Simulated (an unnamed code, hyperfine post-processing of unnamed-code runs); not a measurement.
# 7Li NMR of paramagnetic LiFePO4, part 2 of 2

Wanted: contact shifts and dipolar anisotropies of 7Li, 31P and 17O in paramagnetic LiFePO4 at 330 K.

DFT, PBEsol+U, plane-wave PAW, default files, collinear spin, scalar-relativistic.

So far. Step 2 (The ferromagnetic state): Spin density in the ac plane at fractional y = 0.324, with atoms of P and O and Li within 0.2 Å of it.

### 3. One ion reversed at a time

Above the ordering point the moments are not free: their couplings set the Weiss constant, which scales every shift. Reversing one ion measures these couplings, and shows at once how much of each shift that ion sends.

File input.yaml:

```yaml
crystal:
  lattice:
    - [4.8011364347, -2.4796795018, 0.0]
    - [4.8011364347, 2.4796795018, 0.0]
    - [-0.7720243182, 0.0, 12.7152885031]
  atoms:
    - { symbol: Fe, position: [0.0725396499, 0.9274603501, 0.5], spin: -3.4 }
    - { symbol: Fe, position: [0.044179786, 0.955820214, 0.0], spin: 3.4 }
    - { symbol: Fe, position: [0.0004216461, 0.9846364077, 0.7512137902], spin: 3.4 }
    - { symbol: Fe, position: [0.0153635923, 0.9995783539, 0.2487862098], spin: 3.4 }
    - { symbol: P, position: [0.3001831831, 0.3299618151, 0.1251507579] }
    - { symbol: P, position: [0.3099455851, 0.3061383754, 0.6271083691] }
    - { symbol: P, position: [0.6700381849, 0.6998168169, 0.8748492421] }
    - { symbol: P, position: [0.6938616246, 0.6900544149, 0.3728916309] }
    - { symbol: O, position: [0.6475873465, 0.0797203814, 0.1323815494] }
    - { symbol: O, position: [0.6575678325, 0.0543913897, 0.6391972236] }
    - { symbol: O, position: [0.9202796186, 0.3524126535, 0.8676184506] }
    - { symbol: O, position: [0.9456086103, 0.3424321675, 0.3608027764] }
    - { symbol: O, position: [0.1983270615, 0.5399853448, 0.2237359661] }
    - { symbol: O, position: [0.1975382424, 0.5138977777, 0.7258305698] }
    - { symbol: O, position: [0.4600146552, 0.8016729385, 0.7762640339] }
    - { symbol: O, position: [0.4861022223, 0.8024617576, 0.2741694302] }
    - { symbol: O, position: [0.2217196498, 0.5084133123, 0.0240609866] }
    - { symbol: O, position: [0.249362041, 0.4801763415, 0.5264244728] }
    - { symbol: O, position: [0.4915866877, 0.7782803502, 0.9759390134] }
    - { symbol: O, position: [0.5198236585, 0.750637959, 0.4735755272] }
    - { symbol: O, position: [0.799838036, 0.9005705711, 0.8793354743] }
    - { symbol: O, position: [0.8243661519, 0.8894255277, 0.3828677396] }
    - { symbol: O, position: [0.0994294289, 0.200161964, 0.1206645257] }
    - { symbol: O, position: [0.1105744723, 0.1756338481, 0.6171322604] }
    - { symbol: Li, position: [0.2960397189, 0.333827137, 0.8707260269] }
    - { symbol: Li, position: [0.32138604, 0.3244805894, 0.370711916] }
    - { symbol: Li, position: [0.666172863, 0.7039602811, 0.1292739731] }
    - { symbol: Li, position: [0.6755194106, 0.67861396, 0.629288084] }
magnetization:
  spin_polarized: true
kpoints:
  mp_grid: { grid: [5, 5, 2] }
scf:
  lower_state_search: "off"
  occupations: { method: fermi_dirac, width: 0.02 }
hamiltonian:
  xc: pbesol
  hubbard: [{ species: Fe, l: d, u_eff: 4 }]
output:
  efg:
    contact_densities: true
    quadrupole_moments_barn: { O: -0.02558, Li: -0.0401 }
  forces: false
```

The run is started by

```sh
> dft run input.yaml --threads 8 --pin off --max-ram 16384MiB --backend cpu --events-out ev --progress --plain --runs-dir out
```

The program printed:

```text
[a pick of lines, long numbers rounded; other set-up, energy and force rows are left out]
[...]
atom   1  Fe V_zz =   +12.614441   η = 0.8718   by run symmetry: allowed
[...]
atom   2  Fe V_zz =   -15.795101   η = 0.2525   by run symmetry: allowed
[...]
atom   3  Fe V_zz =   +17.866977   η = 0.2557   by run symmetry: allowed
[...]
atom   4  Fe V_zz =   +17.866977   η = 0.2557   by run symmetry: allowed
[...]
atom   5  P  V_zz =    +1.666639   η = 0.0098   by run symmetry: allowed
[...]
atom   6  P  V_zz =    +1.687370   η = 0.6286   by run symmetry: allowed
[...]
atom   7  P  V_zz =    +1.666639   η = 0.0098   by run symmetry: allowed
[...]
atom   8  P  V_zz =    +1.687370   η = 0.6286   by run symmetry: allowed
[...]
atom   9  O  V_zz =    +9.325396   η = 0.1169   by run symmetry: allowed   C_q = -5.7680 MHz
[...]
atom  15  O  V_zz =    +8.570747   η = 0.4966   by run symmetry: allowed   C_q = -5.3012 MHz
[...]
atom  16  O  V_zz =    +8.378538   η = 0.4382   by run symmetry: allowed   C_q = -5.1823 MHz
[...]
atom  21  O  V_zz =    +9.477839   η = 0.1336   by run symmetry: allowed   C_q = -5.8622 MHz
[...]
atom  22  O  V_zz =    +9.528022   η = 0.1428   by run symmetry: allowed   C_q = -5.8933 MHz
[...]
atom  23  O  V_zz =    +9.477839   η = 0.1336   by run symmetry: allowed   C_q = -5.8622 MHz
[...]
atom  24  O  V_zz =    +9.528022   η = 0.1428   by run symmetry: allowed   C_q = -5.8933 MHz
[...]
atom  25  Li V_zz =    +0.215242   η = 0.6461   by run symmetry: allowed   C_q = -0.2087 MHz
[...]
atom  26  Li V_zz =    +0.200040   η = 0.5104   by run symmetry: allowed   C_q = -0.1940 MHz
[...]
atom  27  Li V_zz =    +0.215242   η = 0.6461   by run symmetry: allowed   C_q = -0.2087 MHz
[...]
atom  28  Li V_zz =    +0.200040   η = 0.5104   by run symmetry: allowed   C_q = -0.1940 MHz
[...]
--- Band table (eV; the first three rows and the last of 36) ---
[...]
Occupation matrices written to <dir>
```

The job ended after 5.5 min (8 threads of Arm Neoverse V1, shared host; peak memory 4.6 GiB; 43 min of CPU time).

The parallel state has -30549.8454 eV at zero smearing. Each flip reverses one ion with all its periodic images. It gives an energy and, by half the change of the contact field, the share of that set of ions in each shift at 330 K (ppm; atoms of one site can get unlike shares):

```tsv
atom reversed	energy (eV)	change (meV)	Li(1)	Li(2)	P(1)	P(2)	O(1)	O(2)	O(3)
Fe1	-30549.8471	-1.7	0.2	-6.0	10	4940	64	4040	74
Fe2	-30549.8523	-6.9	-4.1	-1.9	4000	31	5010	50	601
Fe3	-30549.8496	-4.2	-1.7 / 13	-1.2 / 57	11 / 5090	5.8 / 4300	-8.0 / 8530	16 / 11200	6.0 / 13300
```

In mean-field theory Θ = ΔE (S + 1) / (6 S k_B), as a plain mean over the flips, not weighted by how often each ion occurs: Θ = -12 K. Couplings between an ion and its own images are missing, but in this cell they lie beyond the nearest magnetic neighbours. Θ = 0 is used for the shifts.

### 4. Other levels of theory

Spin transfer to the ligands hangs on how far the functional delocalises the open shell, so other levels show how much the fields depend on it.

Contact fields (T) with all moments parallel; times on 8 threads of Arm Neoverse V1, shared host.

```tsv
level	moment (μB)	time	Li(1)	Li(2)	P(1)	P(2)	O(1)	O(2)
PBEsol +U Fe 4 eV	16.00	4.9 min	0.00185	0.0118	2.23	2.28	3.34	3.76
PBEsol (gap closed)	16.00	83 s	-0.00282	0.00915	1.46	2.02	4.30	4.56
PBEsol +U Fe 3 eV	16.00	4.6 min	0.00150	0.0120	2.27	2.36	3.55	4.01
```

### 5. Shifts at temperature

The shift is δ = B · g μB (S + 1) / (3 k_B (T − Θ)) with g = 2; at 330 K and Θ = 0 K one tesla gives 4071 ppm. The anisotropy is a sum over point dipoles on the Fe ions, scaled alike; on atoms bound to Fe, spin in their own p shell adds an anisotropy that this leaves out.

```tsv
site	nucleus	δ_iso (ppm)	with the calculated Θ	reduced anisotropy (ppm)	asymmetry
Li(1)	7Li	7.5	7.3	704	0.66
Li(2)	7Li	48	46	685	0.69
P(1)	31P	9100	8770	735	0.58
P(2)	31P	9290	8950	681	0.67
O(1)	17O	13600	13100	-2050	0.87
O(2)	17O	15300	14800	2460	0.77
O(3)	17O	14000	13500	3230	0.07
O(4)	17O	12900	12400	3050	0.03
O(5)	17O	15800	15200	3400	0.02
O(6)	17O	16100	15600	3300	0.02
O(7)	17O	20900	20100	-2960	0.30
O(8)	17O	19600	18900	-2910	0.63
```

The reduced anisotropy is δ_zz − δ_iso, with zz the principal value farthest from δ_iso. The Weiss constant adds its own doubt: exchange couplings from semilocal functionals with a U can miss even their sign, and a Θ lower by 100 K would lower every shift by 23 %.

7Li MAS at 4.7 T (77.8 MHz), 30 kHz, 330 K; contact and dipolar shift alone, no orbital or quadrupolar part; lines under 1.5 % of the strongest are left out. NMR lines, with heights relative to the strongest:

```tsv
position (ppm)	label	intensity
-763.9	Li(1) -2	4.9
-723.5	Li(2) -2	4.7
-378.2	Li(1) -1	34
-337.8	Li(2) -1	32
7.5	Li(1) centre	98
47.9	Li(2) centre	100
393.2	Li(1) +1	26
433.6	Li(2) +1	25
779.0	Li(1) +2	8.2
819.3	Li(2) +2	7.7
```

31P MAS at 4.7 T (81.1 MHz), 30 kHz, 330 K; contact and dipolar shift alone, no orbital or quadrupolar part; lines under 1.5 % of the strongest are left out. Lines of the NMR spectrum (strongest = 100):

```tsv
position (ppm)	label	intensity
8355.4	P(1) -2	5.5
8549.2	P(2) -2	5.2
8725.4	P(1) -1	39
8919.2	P(2) -1	35
9095.4	P(1) centre	93
9289.2	P(2) centre	100
9465.4	P(1) +1	27
9659.2	P(2) +1	27
9835.4	P(1) +2	10
10029.2	P(2) +2	8.6
```

### 6. Summary of results

| Quantity | Value |
| --- | --- |
| spin of Fe | 2.00 |
| Weiss constant, mean field (rough, not used) | -12 K |
| 7Li contact shift at 330 K, Θ = 0 K | 7.5, 48 ppm |
| 31P contact shift at 330 K, Θ = 0 K | 9100, 9290 ppm |
| 17O contact shift at 330 K, Θ = 0 K | 13600, 15300, 14000, 12900, 15800, 16100, 20900, 19600 ppm |

What this shows: At 330 K the Fe moments shift 7Li on Li(1) by 7.5 ppm, 7Li on Li(2) by 48 ppm, 31P on P(1) by 9100 ppm, 31P on P(2) by 9290 ppm, 17O on O(1) by 13600 ppm and 17O on O(2) by 15300 ppm, scaled with a pure Curie law. No measured Weiss constant is at hand, and the one from single flips is too rough to scale with, so the shifts are given for a pure Curie law; each 30 K of Θ would move them by about 9 %. The calculated Θ of -12 K would multiply them by 0.96. Over the levels shown that keep the moment and carry no mark, the field at Li(1) runs from 0.00150 T (PBEsol +U Fe 3 eV) to 0.00185 T (PBEsol +U Fe 4 eV). 1 further run of this session (trial settings, or flips that did not finish) is not shown. All this holds only well above the ordering temperature and the strongest exchange, neither of which is computed. The orbital (chemical) shift and the pseudocontact shift from g anisotropy are not included. The moment is taken as spin only; Fe in this state can carry an orbital part, which raises the real effective moment. For anions bound to the magnetic ion the point-dipole anisotropy lacks the spin in their own p orbitals, and their lines are broad and relax fast. The dipole sum is for a spherical crystallite; bulk susceptibility, which broadens real lines, and quadrupolar couplings are left out.

[Logs are printed without paths, hosts, clocks, repeated set-up lines and the standing remarks that a program may print on its own settings, such as how far it seeks lower states.]

[Hosts, paths, dates, database ids (printed as entryN), source tags and the programs' standing remarks are cut or masked in the printed files.]
